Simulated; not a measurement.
# WSe2 (layers cut from the bulk crystal): band gap by G0W0 on PBEsol

Aim: the quasiparticle gap of WSe2 (layers cut from the bulk crystal), starting from PBEsol.

Calculated with an electronic-structure code; PBEsol, then G0W0 on it, plane waves, PAW.

## (1) Starting point

The cell holds 3 atoms: 2 Se and 1 W. Cell: a = 3.290 Å, b = 3.290 Å, c = 33.900 Å, α = 90.0°, β = 90.0°, γ = 120.0°. It derives from WSe2. Vacuum lies along c.

The start is a generated structure, not a measured one. At the settings of the band run the largest force is still 0.07 eV/Å. Spin-orbit coupling is left out unless a step names it. The Coulomb interaction is cut off across the vacuum.

The logs state that the PAW files were generated under PBE.

## (2) Relaxing the structure

The structure is relaxed first.

This step: DFT, PBEsol-D3(BJ), plane waves, PAW; PAW set soft_1.

Input file input.yaml:

```yaml
crystal:
  lattice:
    - [3.29, 0.0, 0.0]
    - [-1.645, 2.8492235785, 0.0]
    - [0.0, 0.0, 33.9]
  atoms:
    - { symbol: Se, position: [0.33333333, 0.66666667, 0.4506451351] }
    - { symbol: W, position: [0.66666667, 0.33333333, 0.5] }
    - { symbol: Se, position: [0.33333333, 0.66666667, 0.5493548649] }
  periodic: [true, true, false]
kpoints:
  mp_grid: { grid: [9, 9, 1] }
hamiltonian:
  xc: pbesol
  dispersion: d3bj
  pseudopotentials: { kind: paw, paw: { folder: soft_1 }, xc_functional: pbe }
scf:
  occupations: { method: fermi_dirac, width: 0.02 }
relax:
  f_tol: 0.01
  max_steps: 100
  cell: {}
```

On the command line:

```console
> dft run input.yaml --threads 2 --pin off --max-ram 92160MiB --backend cuda --events-out ev --progress --plain --runs-dir out --devices 1 --max-vram 13GiB
```

Numbers of over 12 decimals in the logs are rounded to 6 here.

Output:

```text
GPUs: using 1 of 1 available (devices: 1).
Engine: dft, x86_64-unknown-linux-gnu
Pseudopotentials: kind: paw
Pseudopotential: Se, paw, valence charge 16, recommended cutoff 420 eV (normal), soft_1/Se.paw
Pseudopotential: W, paw, valence charge 14, recommended cutoff 420 eV (normal), soft_1/W.paw
Functional definition: PBEsol
  exchange = pbesol_x
  correlation = pbesol_c
device memory: the entry about to start is reckoned to put 1.9 GiB on a device that reports 37.2 GiB free (of which the cap on the GPU budget leaves the run 13.0 GiB)
GPU FFT provider: cuFFT
GPU libraries: cuBLAS 13.8.2, cuFFT 12.4.0, cuSOLVER 12.3.4
Crystal: 3 atoms, lattice volume = 317.777 Å³
Basis set: ecut = 420 eV, 6305 PW (Γ), exchange–correlation on 48×48×480 points (8 copies of the dense FFT grid, shifted against one another)
Bands: 28, of which v1, the nominal top of the filled ones, is band 23 counted from 1 (22 counted from 0)
Symmetry: 12 space group operations
Space group: P-6m2 (ITA 187), of the structure as read, at distance tolerance 6.8e-5 Å
k-points: 12 of 81 (time reversal used)
Non-local potential: Se, projectors of the file, l = 0: 2, l = 1: 2, l = 2: 3, l = 3: 1
Non-local potential: W, projectors of the file, l = 0: 3, l = 1: 2, l = 2: 2, l = 3: 1
PAW form: soft (Blöchl's): semilocal exchange-correlation on the pseudo side does not see the compensation charge
PAW frozen core: Se, regenerated for the run's functional, and the local potential with it (the file was generated under x = pbe(κ = 0.804, μ = 0.219515), c = pbe(β = 0.066725))
PAW frozen core: W, regenerated for the run's functional, and the local potential with it (the file was generated under x = pbe(κ = 0.804, μ = 0.219515), c = pbe(β = 0.066725))
PAW one-centre angular grid: Se, 590 points (default); XC on 64 Gauss nodes
PAW one-centre angular grid: W, 590 points (default); XC on 64 Gauss nodes
Initial density: superposition of atomic densities (neutral atoms: chi_scale 0, normalization atom)
Initial wavefunctions: pseudopotential atomic-orbital guess
GPU buffer pool allocated for 138240 grid points (all kernels)
GPU transforms: local potential and band sums: pruned to the plane-wave sphere, on 24×24×225
Functional: x = pbesol(κ = 0.804, μ = 0.123457), c = pbesol(β = 0.046)
iter 1 solved again at ethr=2.53e-3 eV; its pass at ethr=3.10e-3 eV (dr2=1.16e0 eV) is discarded
SCF iter   1: F=—  HF=-21108.953900 eV  |F-HF|=—  |Δ(HF+E_count)|=         —  Δρ=1.50e-2  dr2=1.17e0  ethr=2.53e-3  ⟨swp⟩=1.7  Hψ=2971  notcnv=0
preconditioner: auto → Resta (q_TF=auto, 1.977 Å⁻¹)  ε∞=2.0  [insulator: Δε(μ)=1.540 eV  Ē_g=9.062 eV  σ=0.020 eV  W_gap=1.00  n_scr=20 (ndim 8)  ℏωp=8.8 eV  f_vac=0.783  D(μ)=0.00/eV (n_scr^D=0)  ε∞_Penn≈2.0  vacuum switching on, ρ_ref=6.0e-3 e/Å³]
SCF iter   2: F=—  HF=-21108.651558 eV  |F-HF|=—  |Δ(HF+E_count)|=   3.02e-1  Δρ=8.14e-3  dr2=2.17e-1  ethr=2.53e-3  ⟨swp⟩=3.1  Hψ=1004  notcnv=0  defer=12
SCF iter   3: F=—  HF=-21108.640583 eV  |F-HF|=—  |Δ(HF+E_count)|=   1.10e-2  Δρ=4.99e-3  dr2=2.54e-1  ethr=4.72e-4  ⟨swp⟩=3.9  Hψ=686  notcnv=0  defer=12
SCF iter   4: F=—  HF=-21108.602432 eV  |F-HF|=—  |Δ(HF+E_count)|=   3.82e-2  Δρ=1.55e-3  dr2=5.94e-3  ethr=4.72e-4  ⟨swp⟩=2.5  Hψ=520  notcnv=0  defer=12
SCF iter   5: F=—  HF=-21108.603314 eV  |F-HF|=—  |Δ(HF+E_count)|=   8.82e-4  Δρ=3.52e-4  dr2=6.08e-4  ethr=1.29e-5  ⟨swp⟩=3.3  Hψ=743  notcnv=0  defer=12
SCF iter   6: F=—  HF=-21108.603407 eV  |F-HF|=—  |Δ(HF+E_count)|=   9.26e-5  Δρ=1.16e-4  dr2=4.67e-5  ethr=1.32e-6  ⟨swp⟩=3.2  Hψ=658  notcnv=0  defer=12
SCF iter   7: F=—  HF=-21108.603523 eV  |F-HF|=—  |Δ(HF+E_count)|=   1.16e-4  Δρ=3.36e-5  dr2=6.89e-6  ethr=1.02e-7  ⟨swp⟩=2.8  Hψ=637  notcnv=0  defer=12
SCF iter   8: F=—  HF=-21108.603523 eV  |F-HF|=—  |Δ(HF+E_count)|=   3.06e-7  Δρ=1.33e-5  dr2=7.63e-7  ethr=1.50e-8  ⟨swp⟩=3.6  Hψ=684  notcnv=0  defer=12
SCF iter   9: F=-21108.603523 eV  HF=-21108.603523 eV  |F-HF|=2.12e-8  |Δ(HF+E_count)|=   5.68e-8  Δρ=1.25e-6  dr2=4.42e-9  ethr=2.17e-10  ⟨swp⟩=7.9  Hψ=1643  notcnv=0
SCF 1 converged in 9 iterations: F = -21108.603523 eV  dr2 = 4.42e-9
  greatest PAW one-centre occupation: 1.000 electrons in one spin orbital (limit 2), on the Se atom at site 2 (counted from 0), in its partial waves of l = 2
relax step   1: F+E_penalty+E_count = -21108.60352349 eV  Δ(F+E_penalty+E_count) = +0.000e0 eV  max|allowed force component| = 2.015e-1 eV/Å  Δτ_max = 0.0000 Å  P = -2.692 N/m  Ω = 317.777 Å³  fix = [c, alpha, beta]  reactions: c -0.000 N/m  (9 SCF iters, dr2 threshold 1.00e-7 eV, accepted)
[...]
relax step   2: F+E_penalty+E_count = -21108.62329853 eV  Δ(F+E_penalty+E_count) = -1.978e-2 eV  max|allowed force component| = 1.089e-1 eV/Å  Δτ_max = 0.0087 Å  P = +1.149 N/m  Ω = 304.820 Å³  energy of the carried Pulay correction = +5.791e-4 eV  fix = [c, alpha, beta]  reactions: c +0.000 N/m  (6 SCF iters, dr2 threshold 3.00e-7 eV, accepted)
[...]
relax step   3: F+E_penalty+E_count = -21108.62659198 eV  Δ(F+E_penalty+E_count) = -3.293e-3 eV  max|allowed force component| = 1.725e-2 eV/Å  Δτ_max = 0.0005 Å  P = -0.072 N/m  Ω = 308.386 Å³  energy of the carried Pulay correction = +4.173e-4 eV  fix = [c, alpha, beta]  reactions: c -0.000 N/m  (5 SCF iters, dr2 threshold 3.00e-7 eV, accepted)
[...]
relax step   4: F+E_penalty+E_count = -21108.62661631 eV  Δ(F+E_penalty+E_count) = -2.432e-5 eV  max|allowed force component| = 3.023e-3 eV/Å  Δτ_max = 0.0009 Å  P = -0.001 N/m  Ω = 308.282 Å³  energy of the carried Pulay correction = +4.220e-4 eV  fix = [c, alpha, beta]  reactions: c -0.000 N/m  (4 SCF iters, dr2 threshold 1.86e-8 eV, accepted)
[...]
relax step   5: F+E_penalty+E_count = -21108.62619943 eV  Δ(F+E_penalty+E_count) = +4.169e-4 eV  max|allowed force component| = 3.244e-3 eV/Å  Δτ_max = 0.0000 Å  P = -0.001 N/m  Ω = 308.282 Å³  fix = [c, alpha, beta]  reactions: c -0.000 N/m  stress off target by 1.13e-3 N/m on what of the cell is left free  SCF on the basis re-selected at this cell (its energy is not comparable with the rows above)  (7 SCF iters)
basis re-selected at this cell: Δ(F+E_penalty+E_count) = +4.169e-4 eV, ΔP = -0.001 N/m vs the last step (what re-selecting the basis moved, of the pressure what is left beyond the Pulay correction that the steps carried, after the strain that the cell walked since its last selection, with what the two solves' SCF thresholds leave and, on support functions, any second-order correction that the steps lacked; it is no m [...]
SCF converged after 7 iterations
Free energy (F): -21108.626199 eV
Harris-Foulkes:  -21108.626199 eV  (|F-HF|=1.46e-11)
Internal energy: -21108.626199 eV  (E = F + TS)
E sigma→0 (E₀):  -21108.626199 eV
Fermi energy:    -4.260915 eV
--- Per-component energies (eV) ---
  E_band       = -1658.427816
  E_kinetic    = 646.464828
  E_local      = -148123.645293  (includes V_loc(G=0)·N_el)
  E_nonlocal   = -727.982583
  E_hartree    = 73751.276446
  E_xc         = -436.334629
  E_vxc        = -413.480140  (∫ρ·V_xc dr)
  E_paw        = -12623.633583  (= ΣΔE_a)
  E_vpaw       = -542.337183  (= ΣTr[D̂ρ^β])
  E_aug_tail   = -0.000590  (compensation charges beyond the density's cutoff)
  E_ewald      = 66403.865912
  E_disp       = -0.875468  (pairwise vdW)
  E_core_change = 2.238761  (= ΣΔE_core)
  E_smearing   = -0.000000  (= −TS)
  E_closure    = -0.000000  (closes the sum)
  Σ components = -21108.626199   (vs F -21108.626199, Δ=0.00e0)
--- Forces (eV/Å), atoms counted from 1 ---
  atom   1  Se     0.00000000     0.00000000    -0.00324373
  atom   2  W     -0.00000000    -0.00000000     0.00000000
  atom   3  Se     0.00000000     0.00000000     0.00324373
  max |Σ_I F_I| component: 9.48e-17 eV/Å
--- 2D stress c σ (N/m, compression-positive) ---
       -0.001133       0.000000       0.000000
        0.000000      -0.001133       0.000000
        0.000000       0.000000       0.000000
  P = ½ c Tr σ = -0.0011 N/m
--- Band table (eV; the first three rows and the last of 12) ---
  k-point 0: bands = [... 19 lower, -7.3996, -6.2107, -6.2107, -5.6276, -1.9604 (-1.9604°), -1.9604 (-1.9604°), -1.7885, -1.7885, ... 1 higher]
  k-point 1: bands = [... 19 lower, -7.2062, -6.5306, -6.2474, -5.6655, -2.5514, -2.3425, -2.0368, -1.6446, ... 1 higher]
  k-point 2: bands = [... 19 lower, -7.1715, -6.7116, -6.6989, -6.0106, -3.1861, -2.4776, -2.3285, -1.0764, ... 1 higher]
  k-point 11: bands = [... 19 lower, -8.8741, -8.5361, -7.5552, -5.1076, -3.2934, -2.3571, -1.4247, 0.1543, ... 1 higher]
  ° read free of the cell's end (the report's vacuum.weakly_bound_levels)
--- Relaxed structure (4 steps of the walk, 4 accepted, 1 SCFs on fresh bases) ---
  F+E_penalty+E_count = -21108.62619943 eV   max|allowed force component| = 3.244e-3 eV/Å   (the final SCF, on the basis selected at the relaxed cell)
  cell:  # Å, volume = 308.2820 Å³
    - [3.240477, -5.4981847591460255e-18, 0.0]
    - [-1.620238, 2.806335, 0.0]
    - [0.0, 0.0, 33.9]
  atoms:
    - { symbol: Se, position: [0.333333, 0.666667, 0.450428] }
    - { symbol: W, position: [0.666667, 0.333333, 0.500000] }
    - { symbol: Se, position: [0.333333, 0.666667, 0.549572] }
```

It took 10 s on 1 × NVIDIA H100 80GB HBM3 (shared by 6 runs) with 2 threads of AMD EPYC 7R13 (Zen 3), shared host; peak memory 1 GiB.

The steps of the relaxation:

| step | energy less that of the first step (eV) | largest force component (eV/Å) | volume (Å³) |
| --- | --- | --- | --- |
| 1 | 0.0000 | 0.2015 | 317.78 |
| 2 | -0.0198 | 0.1089 | 304.82 |
| 3 | -0.0231 | 0.0172 | 308.39 |
| 4 | -0.0231 | 0.0030 | 308.28 |
| 5* | -0.0227 | 0.0032 | 308.28 |

Relaxation steps marked * repeat the geometry before them on a plane-wave basis chosen anew for their cell, so energy and pressure can jump there.

The run keeps the 12 symmetry operations that it works with, so distortions that break them were not tested.

| cell as run | before | after | change |
| --- | --- | --- | --- |
| a (Å) | 3.290 | 3.240 | -1.5 % |
| b (Å) | 3.290 | 3.240 | -1.5 % |

The relaxed structure:

```xyz
3
Lattice="3.2405 0.0000 0.0000 -1.6202 2.8063 0.0000 0.0000 0.0000 33.9000" Properties=species:S:1:pos:R:3
Se    0.0000    1.8709   15.2695
W     1.6202    0.9354   16.9500
Se    0.0000    1.8709   18.6305
```

The program's warnings for this run: band table not solved further.

## (3) The PBEsol band structure

Levels along a band path and on the mesh show where this functional puts the band edges.

This step: DFT, PBEsol, plane waves, PAW; PAW set soft_1.

The cell differs from the one that the last finished run ended in (c 33.900 → 29.900 Å).

Input file input.yaml:

```yaml
crystal:
  lattice:
    - [3.2404767544, 0.0, 0.0]
    - [-1.6202383772, 2.8063351897, 0.0]
    - [0.0, 0.0, 29.9]
  atoms:
    - { symbol: Se, position: [0.3333333333, 0.6666666667, 0.4437964158] }
    - { symbol: W, position: [0.6666666667, 0.3333333333, 0.5] }
    - { symbol: Se, position: [0.3333333333, 0.6666666667, 0.5562035842] }
  periodic: [true, true, false]
kpoints:
  mp_grid: { grid: [6, 6, 1] }
  band_path:
    path:
      - [0, 0, 0]
      - [0.5, 0, 0]
      - [0.3333333333333, 0.3333333333333, 0]
      - [0, 0, 0]
    npoints: 10
hamiltonian:
  xc: pbesol
  pseudopotentials: { kind: paw, paw: { folder: soft_1 }, xc_functional: pbe }
scf:
  occupations: { method: fermi_dirac, width: 0.02 }
  n_extra_bands: 5
output:
  eigenvalues: true
  forces: true
  stress: true
  write_density: true
  write_potential: true
  elf: true
  volumetric_format: npy
```

Output:

```text
[...]
GPUs: using 1 of 1 available (devices: 1).
[...]
GPU FFT provider: cuFFT
GPU libraries: cuBLAS 13.8.2, cuFFT 12.4.0, cuSOLVER 12.3.4
Crystal: 3 atoms, lattice volume = 271.907 Å³
Basis set: ecut = 420 eV, 5415 PW (Γ), exchange–correlation on 48×48×400 points (8 copies of the dense FFT grid, shifted against one another)
Bands: 28, of which v1, the nominal top of the filled ones, is band 23 counted from 1 (22 counted from 0)
Symmetry: 12 space group operations
[...]
k-points: 7 of 36 (time reversal used)
[...]
GPU buffer pool allocated for 115200 grid points (all kernels)
[...]
SCF iter   9: F=-21107.748081 eV  HF=-21107.748081 eV  |F-HF|=3.71e-8  |Δ(HF+E_count)|=   6.71e-8  Δρ=2.04e-6  dr2=1.11e-8  ethr=2.17e-10  ⟨swp⟩=24.7  Hψ=2425  notcnv=0
SCF 1 converged in 9 iterations: F = -21107.748081 eV  dr2 = 1.11e-8
[...]
NSCF: frozen V_eff on 31 k-points, pencils in batches of 32, up to order 124
WARN: The input density's exchange-correlation potential varies sharply where the density is thin. Do not read a vacuum level from v_tot or v_xc, or from such a field of the output density. On a cell that repeats whose density bears no net charge and no dipole along the vacuum's axis use v_es (v_loc + v_h of the components); under efield.dipole_correction with no amplitude use v_es + v_field, which holds any external [...]
SCF converged after 9 iterations
Free energy (F): -21107.748081 eV
[...]
Internal energy: -21107.748081 eV  (E = F + TS)
E sigma→0 (E₀):  -21107.748081 eV
Fermi energy:    -4.291881 eV
[...]
--- Forces (eV/Å), atoms counted from 1 ---
  atom   1  Se    -0.00000000     0.00000000    -0.06764871
  atom   2  W      0.00000000    -0.00000000     0.00000000
  atom   3  Se    -0.00000000     0.00000000     0.06764871
  max |Σ_I F_I| component: 1.09e-16 eV/Å
--- 2D stress c σ (N/m, compression-positive) ---
        1.592210       0.000000       0.000000
       -0.000000       1.592210       0.000000
        0.000000       0.000000       0.000000
  P = ½ c Tr σ = 1.5922 N/m
--- Band table (eV; the first three rows and the last of 7) ---
  k-point 0: bands = [... 19 lower, -7.3971, -6.2092, -6.2092, -5.6264, -1.9589 (-1.9589°), -1.9589 (-1.9589°), -1.7866, -1.7866, ... 1 higher]
  k-point 1: bands = [... 19 lower, -6.9818, -6.8400, -6.4241, -5.7788, -2.9773, -2.4422, -2.2638, -1.3539, ... 1 higher]
  k-point 2: bands = [... 19 lower, -7.7371, -7.1636, -6.4394, -6.1806, -2.9492, -2.6482, -1.7654, -0.6894, ... 1 higher]
  k-point 6: bands = [... 19 lower, -8.8725, -8.5351, -7.5538, -5.1048, -3.2917, -2.3554, -1.4219, 0.1559, ... 1 higher]
  ° read free of the cell's end (the report's vacuum.weakly_bound_levels)
```

It took 6 s on 1 × NVIDIA H100 80GB HBM3 (shared by 6 runs) with 2 threads; peak memory 1 GiB; 6.6 s of CPU time.

Numbers from this step:

| Item | Value |
| --- | --- |
| filled bands | 23 |
| gap | 1.648 eV |
| valence top at | K |
| conduction bottom at | k = (0.167, 0.167, 0.000) |
| least direct gap | 1.813 eV |
| cell height | 29.9 Å |
| thickness between outer atoms | 3.361 Å |
| ionisation potential (top face) | 5.105 eV |
| electron affinity (top face) | 3.457 eV |

Over mesh and path the gap is 1.648 eV, from k = (0.333, 0.333, 0.000) to k = (0.167, 0.167, 0.000). The least direct gap found is 1.813 eV, at k = (0.333, 0.333, 0.000). The program's warnings for this run: xc potential rough in thin density.

The electronic bands at the labelled points (eV, zero at the top of the highest nominally filled band):

| point | band 20 | band 21 | band 22 | band 23 | band 24 | band 25 | band 26 | band 27 |
| --- | --- | --- | --- | --- | --- | --- | --- | --- |
| Γ | -2.29 | -1.10 | -1.10 | -0.52 | 3.15 | 3.15 | 3.32 | 3.32 |
| halfway | -2.22 | -1.73 | -1.46 | -1.04 | 1.91 | 2.55 | 2.90 | 4.15 |
| M | -2.99 | -2.27 | -1.05 | -0.77 | 2.66 | 2.91 | 3.78 | 4.56 |
| halfway | -3.35 | -2.74 | -2.26 | -0.37 | 2.38 | 3.25 | 3.36 | 4.53 |
| K | -3.77 | -3.43 | -2.45 | 0.00 | 1.81 | 2.75 | 3.68 | 5.26 |
| halfway | -3.26 | -2.00 | -1.32 | -0.80 | 1.65 | 2.59 | 2.68 | 4.39 |
| Γ | -2.29 | -1.10 | -1.10 | -0.52 | 3.15 | 3.15 | 3.32 | 3.32 |

Valence density in the ca plane at fractional y = 0.667, with atoms of Se within 0.2 Å of it. It is the smooth field of the valence electrons, not physical close to the nuclei.

Ten steps, logarithmic in the rise over the least value, from '0' (0 e/Å³) to '9' (34 e/Å³), each cell a mean:
```
00000000000000000000111122111100000000000000
00000000000000000000111122111100000000000000
00000000000000000011111111111111000000000000
00000000000000000123432111123432100000000000
00000000000000000137962111126983100000000000
00000000000000000138972111127984100000000000
00000000000000000124542111123542100000000000
00000000000000000011221111112211000000000000
```
Columns run along c (16.0 Å, from fractional 0.20 to 0.74 of the cell), rows up along a (3.2 Å). Atoms in or near the plane, at fractional coordinates: Se at (0.44, 0.33), Se at (0.56, 0.33).

Electrostatic potential energy in the ca plane at fractional y = 0.667, with atoms of Se within 0.2 Å of it. With pseudopotentials it is smooth inside the atoms' cores, unlike the true potential.

Values in eV, 5 rows by 16 columns, each cell a mean:
```
  0   0   0   0   0   0  -1  -4 -14 -17  -4  -2   0   0   0   0
  0   0   0   0   0   0  -4 -11 -11 -13 -10  -5   0   0   0   0
  0   0   0   0   0   0 -12 -14 -11  -8 -16 -15  -1   0   0   0
  0   0   0   0   0   0 -13  -7 -13  -9 -11 -14  -1   0   0   0
  0   0   0   0   0   0  -7 -17 -10  -9 -16 -10  -1   0   0   0
```
Columns run along c (16.0 Å, from fractional 0.20 to 0.74 of the cell; values clipped at the 3rd and 97th percentile), rows up along a (3.2 Å). Atoms in or near the plane, at fractional coordinates: Se at (0.44, 0.33), Se at (0.56, 0.33).

[end of part 1 of 2]

[Paths, hosts, dates, memory and timing lines, banners, echoed tables and standing remarks are left out of the program output.]

[Logs are printed without paths, hosts, clocks, repeated set-up lines and the standing remarks that a program may print on its own settings, such as how far it seeks lower states.]

[Runs of the session that timed out or met a known fault of the program may be left out.]

[Cells called generated may have been cut or substituted from an entry of the Crystallography Open Database or the Materials Project.]

[Hosts, paths, dates, database ids (printed as entryN), source tags and the programs' standing remarks are cut or masked in the printed files.]
